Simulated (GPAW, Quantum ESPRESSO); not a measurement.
# Near-edge structure at the O K edge of Ca3SnO (Pm-3m), part 2 of 2

Do two independent programs agree on the O K edge of Ca3SnO (Pm-3m)? The same cell and functional are run with XSpectra and with GPAW.

Quantum ESPRESSO 7.5 and GPAW 26.7.0; core-hole supercells, plane-wave PAW LDA.

So far. Step 10 (The field without a hole (GPAW)): The mesh shows no gap, so the system is treated as a metal and the core electron is put at the Fermi level (neutral cell). Step 11 (Spectrum without a core hole, O atom 5 (GPAW)): Main maxima below 24 eV (height): 1.7 eV (1.56), 5.2 eV (3.00), 7.7 eV (1.48), 14.6 eV (0.86) and 21.2 eV (0.89). 

### 13. Spectrum with XCH, O atom 5 (GPAW)

The holes are 6.8 Å apart. The excited electron is kept in the cell, where it fills the lowest empty states and screens the hole. After the field has converged, empty bands are computed with the density fixed and the dipole matrix elements are summed.

Contents of xas.py:

```python
import numpy as np
from ase import Atoms
from ase.parallel import parprint, paropen
from gpaw import GPAW, PW, FermiDirac, Mixer, MixerDif, setup_paths
from gpaw.test import gen
setup_paths.insert(0, '.')
gen('O', name='fch1s', xcname='LDA', corehole=(1, 0, 1), write_xml=True)
from gpaw.mpi import world
world.barrier()

atoms = Atoms('Sn2Ca6O2',
    cell=[[4.834, 0, 4.834],
     [0, 4.834, 4.834],
     [0, -4.834, 4.834]],
    scaled_positions=[[0, 0, 0],
     [0, 0.5, 0.5],
     [0.5, 0, 0.5],
     [0.5, 0.5, 0],
     [0.5, 0, 0],
     [0.5, 0.5, 0.5],
     [0, 0.5, 0],
     [0, 0, 0.5],
     [0.5, 0.25, 0.75],
     [0.5, 0.75, 0.25]],
    pbc=True)
atoms.calc = calc = GPAW(legacy_gpaw=True, mode=PW(500, force_complex_dtype=True), xc='LDA', setups={8: 'fch1s'},
    kpts={'size': (5, 5, 5), 'gamma': True}, occupations=FermiDirac(0.1),
    charge=-1, mixer=Mixer(0.1, 5, 50), maxiter=150,
    convergence={'density': 0.0001, 'eigenstates': 1e-6}, txt='scf.txt')
energy = atoms.get_potential_energy() + calc.get_reference_energy()
ef = calc.get_fermi_level()
out = dict(energy=energy, fermi=ef, forces=atoms.get_forces().tolist())
parprint(f'all-electron energy {energy:.4f} eV, Fermi level {ef:.4f} eV')
ev = np.array([[calc.get_eigenvalues(k, s) for k in range(len(calc.get_ibz_k_points()))] for s in range(calc.get_number_of_spins())])
out['homo'], out['lumo'], out['counts'] = ev[ev < ef].max(), ev[ev > ef].min(), sorted(set((ev < ef).sum((0, 2)).tolist()))
out['filled'] = (ev[:, 0] < ef).sum(1).tolist()

from ase.units import Ha
from gpaw.xas import dipole_matrix_elements
nb = int(calc.get_number_of_electrons() / 2) + 137
top, nb = nb, nb + 8 + nb // 12
nscf = calc.fixed_density(kpts={'size': (7, 7, 7), 'gamma': True}, nbands=nb,
    convergence={'bands': top, 'eigenstates': 1e-5}, maxiter=60, txt='nscf.txt')
cell = atoms.cell.array
ops = [cell.T @ U.T @ np.linalg.inv(cell.T) for U in nscf.wfs.kd.symmetry.op_scc]
E = np.arange(-6, 34, 0.1)
fwhm = np.interp(E, [4, 25], [0.9, 3.5])
Y, X, zero, highest = 0, 0, 1e9, 1e9
for spin in range(nscf.get_number_of_spins()):
    wfs = nscf.wfs
    A = dipole_matrix_elements(wfs.setups[8])
    eps = np.zeros((wfs.kd.nibzkpts, nb))
    d = np.zeros((3, A.shape[1], wfs.kd.nibzkpts, nb), complex)
    for kpt in wfs.kpt_u:
        if kpt.s == spin and 8 in kpt.P_ani:
            eps[kpt.k] = kpt.eps_n * Ha
            d[:, :, kpt.k] = (kpt.weight * wfs.nspins / 2) ** 0.5 * np.inner(A, kpt.P_ani[8])
    world.sum(eps)
    world.sum(d)
    T = np.einsum('amkn,bmkn->abkn', d, d.conj()).real
    T = sum(np.einsum('ai,ijkn,bj->abkn', R, T, R) for R in ops) / len(ops)
    empty = eps > ef
    zero, highest = min(zero, eps[empty].min()), min(highest, eps[:, top - 1].min())
    lines = [(eps, T, empty)] if spin == 0 else lines + [(eps, T, empty)]
for eps, T, empty in lines:
    f = np.einsum('aakn->akn', T).reshape(3, -1)
    x = eps.ravel() - zero
    w = np.interp(x, E, fwhm) / 2.35482
    g = np.exp(-0.5 * ((E[:, None] - x) / w) ** 2) / (w * (2 * np.pi) ** 0.5)
    Y = Y + (f * empty.ravel()) @ g.T
    X = X + (f * ~empty.ravel()) @ g.T
out.update(E=E.round(2).tolist(), xas=Y.tolist(), xes=X.tolist(), zero=zero, valid=highest - zero, nk=len(eps), nb=nb)
for i in range(0, len(E), 10):
    parprint(f'{E[i]:7.2f}', *(f'{v:10.3e}' for v in Y[:, i]))
import json
with paropen('out.json', 'w') as f:
    json.dump(out, f)
```

Command:

```
$ OMP_NUM_THREADS=1 mpirun -n 4 gpaw python xas.py
```

The O K spectrum, O atom 5, excited-electron core hole (neutral cell) (energy from the lowest empty level; intensity scaled to a mean of 1 over the first 20 eV):

```tsv
E (eV)	intensity
-2.0	0.00
-1.5	0.00
-1.0	0.00
-0.5	0.11
0.0	0.79
0.5	1.75
1.0	1.81
1.5	1.53
2.0	1.15
2.5	0.73
3.0	1.41
3.5	2.61
4.0	2.65
4.5	2.12
5.0	1.30
5.5	0.58
6.0	0.76
6.5	1.09
7.0	0.95
7.5	0.64
8.0	0.47
8.5	0.42
9.0	0.45
9.5	0.50
10.0	0.53
10.5	0.54
11.0	0.54
11.5	0.58
12.0	0.67
12.5	0.79
13.0	0.90
13.5	0.95
14.0	0.96
14.5	0.94
15.0	0.90
15.5	0.87
16.0	0.84
16.5	0.81
17.0	0.79
17.5	0.80
18.0	0.83
18.5	0.89
19.0	0.95
19.5	1.00
20.0	1.01
20.5	0.99
21.0	0.96
21.5	0.91
22.0	0.87
22.5	0.84
23.0	0.81
23.5	0.79
24.0	0.77
24.5	0.76
25.0	0.77
25.5	0.78
26.0	0.79
26.5	0.81
27.0	0.82
27.5	0.84
```

Main maxima below 24 eV (height): 0.8 eV (1.89), 3.7 eV (2.80), 6.6 eV (1.10), 13.9 eV (0.96) and 20.0 eV (1.01). 

The total-energy difference is 535.19 eV. With the free-atom term of -8.83 eV for this edge, the photon energy is 526.36 eV.

### 14. The two programs side by side

The line shapes differ (Lorentzian half width 0.4 eV up to 4 eV, rising linearly to 1.75 eV at 25 eV (not a setting of the program: the run's 0.4 eV curve was folded afterwards with a further Lorentzian above 4 eV), against Gaussian full width 0.9 eV up to 4 eV, rising linearly to 3.5 eV at 25 eV), so both get a further Gaussian of 1.5 eV full width before they are compared; the Lorentzian tails remain.

```tsv
E (eV)	XSpectra	GPAW
-2.00	0.12	0.00
-1.25	0.24	0.07
-0.50	0.57	0.42
0.25	1.12	1.12
1.00	1.44	1.52
1.75	1.39	1.34
2.50	1.40	1.29
3.25	1.80	1.87
4.00	2.05	2.20
4.75	1.69	1.67
5.50	1.16	1.03
6.25	0.97	0.89
7.00	0.88	0.83
7.75	0.71	0.62
8.50	0.60	0.48
9.25	0.58	0.48
10.00	0.60	0.52
10.75	0.63	0.55
11.50	0.67	0.61
12.25	0.74	0.74
13.00	0.82	0.86
13.75	0.85	0.93
14.50	0.85	0.93
15.25	0.83	0.89
16.00	0.81	0.84
16.75	0.80	0.81
17.50	0.79	0.82
18.25	0.81	0.87
19.00	0.85	0.94
19.75	0.86	0.98
20.50	0.85	0.98
21.25	0.81	0.93
22.00	0.78	0.88
22.75	0.74	0.83
23.50	0.71	0.79
24.25	0.69	0.77
25.00	0.68	0.77
25.75	0.68	0.79
26.50	0.69	0.81
27.25	0.69	0.83
```

```tsv
	XSpectra	GPAW
k mesh of the spectrum	6×6×6	7×7×7
cutoff (eV)	680	500
highest intensity below 16 eV after the common broadening, eV (height)	3.9 (2.05)	3.9 (2.21)
zero, corrected photon energy (eV)	526.1	526.4
core time, hole field and spectrum	24 min	–
```

### 15. With and without the hole

XSpectra's curves. Both curves are counted from their own zero, so only the shift of weight within the empty states shows.

```tsv
E (eV)	no hole	XCH
-2.0	0.05	0.09
-1.0	0.08	0.19
0.0	0.19	0.92
1.0	0.73	1.60
2.0	1.33	1.29
3.0	1.24	1.41
4.0	1.02	2.29
5.0	2.29	1.50
6.0	2.30	0.84
7.0	1.14	0.99
8.0	1.59	0.58
9.0	0.78	0.52
10.0	0.65	0.58
11.0	0.58	0.59
12.0	0.64	0.69
13.0	0.63	0.95
14.0	0.89	0.94
15.0	0.93	0.84
16.0	0.80	0.85
17.0	0.67	0.78
18.0	0.90	0.75
19.0	0.70	0.88
20.0	0.77	1.14
21.0	1.07	0.87
22.0	0.86	0.82
23.0	0.78	0.86
24.0	0.85	0.62
25.0	0.69	0.76
26.0	0.65	0.75
27.0	0.82	0.68
28.0	0.62	0.81
29.0	0.71	0.84
30.0	0.78	0.78
31.0	0.86	0.75
32.0	0.77	0.66
```

With each curve scaled to its own mean, the area from −2 to 6 eV with the hole is 9.6 against 8.1, and the centre of weight from −1 to 20 eV moves by -0.3 eV: the hole pulls the absorber's empty states down.

### 16. Summary of results

```
absorber and edge                                     : O K, atom 5 of the ground-state input (counted from 1)
surroundings                                          : 6 Ca at 2.42 Å (octahedral, site symmetry m-3m)
highest intensity below 16 eV (XSpectra, narrow line) : 3.8 eV above the zero, height 2.40
photon energy of the zero, with the added terms       : 526.1 eV (raw 535.0 eV; LDA puts this hole about 4 eV below PBE, itself good to a few eV)
```

What this shows: The two programs agree closely: 9 % r.m.s. remains over the first 14 eV after a relative shift of 0.0 eV, and their photon-energy zeros differ by 0.2 eV. In XSpectra the O K edge of atom 5, with 6 Ca at 2.42 Å (octahedral, site symmetry m-3m), has its highest intensity of the first 16 eV at 3.8 eV above the zero, near 530 eV in photon energy (LDA puts this hole about 4 eV below PBE, itself good to a few eV), 2.4 times the mean level of the first 20 eV (Lorentzian half width 0.4 eV). In XSpectra: With each curve scaled to its own mean, the area from −2 to 6 eV with the hole is 9.6 against 8.1, and the centre of weight from −1 to 20 eV moves by -0.3 eV: the hole pulls the absorber's empty states down. In GPAW: With each curve scaled to its own mean, the area from −2 to 6 eV with the hole is 9.4 against 8.4, and the centre of weight from −1 to 20 eV moves by -0.3 eV (first and strongest maxima below 20 eV: 1.7 eV (1.56), 5.2 eV (3.00) and 7.7 eV (1.48) without the hole, 0.8 eV (1.89), 3.7 eV (2.80) and 6.6 eV (1.10) with it); the shape changes all the same, by 61 % r.m.s. 3 further runs of this session are left out of this account as redundant. The unit cell's mesh shows no gap over 0.35 eV. That is right for a metallic compound; for a small-gap or correlated insulator it would be the fault of the functional or of the assumed magnetic order, and the hole would be screened too well. Lifetime broadening is put in by hand, and intensities beyond about 20 eV depend on it and on the partial waves. The structure is a published determination, not relaxed.

[Logs are printed without paths, hosts, clocks, repeated set-up lines and the standing remarks that a program may print on its own settings, such as how far it seeks lower states.]

[Hosts, paths, dates, database ids (printed as entryN), source tags and the programs' standing remarks are cut or masked in the printed files.]

[Lists of maxima count a maximum above −3 eV only where it reaches 4 % of the highest in the window and stands out from its surroundings by 2 % of it (1.5 % where it reaches 55 %); shoulders and weaker maxima are passed over, and of the rest the first, up to two pre-edge ones and the few strongest are named.]
